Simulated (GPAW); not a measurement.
Computed results, one entry a study.

```python
from gpaw.response.df import DielectricFunction

df = DielectricFunction('full.gpw', frequencies={'type': 'nonlinear', 'domega0': 0.03, 'omega2': 8},
                        ecut=50,
                        eta=0.12,
                        nbands=28,
                        txt='df.txt')
for direction in ['x', 'z']:
    df.get_dielectric_function(xc='RPA', direction=direction, filename=f'df_{direction}.csv')
# title: AlP: optical spectrum from first principles
# method: DFT, PBE, plane-wave PAW (GPAW data sets), scalar-relativistic, RPA, optical limit
# program: GPAW 26.7.0
# settings: response mesh 11×11×11, line width 0.12 eV, local field cutoff 50 eV, cutoff 550 eV, RPA kernel
# cost: 1 run, 4.1 s in all on 1 thread of Arm Neoverse V2, shared host (the runs of this entry)
# notes: The database entry behind the starting cell differs from later determinations by our own check (0.1 to 0.3 % short, probably kX units). Excitons and phonon-assisted transitions are missing; PBE gaps are as a rule too small, which pulls the onset down and ε∞ up. Distinct maxima of Im ε, read by a parabola through the highest points, lie at 4.52 eV (22), 4.89 eV (18) and 5.66 eV (15).
# electronic dielectric constant ε∞, mean over x, y and z (by symmetry where fewer were run) (RPA): 7.63
# main peak of Im epsilon, first axis: 4.52 eV
```

[Machine, clock and banner lines and Python warnings are left out of the logs.]

[Logs are printed without paths, hosts, clocks, repeated set-up lines and the standing remarks that a program may print on its own settings, such as how far it seeks lower states.]

[Hosts, paths, dates, database ids (printed as entryN), source tags and the programs' standing remarks are cut or masked in the printed files.]
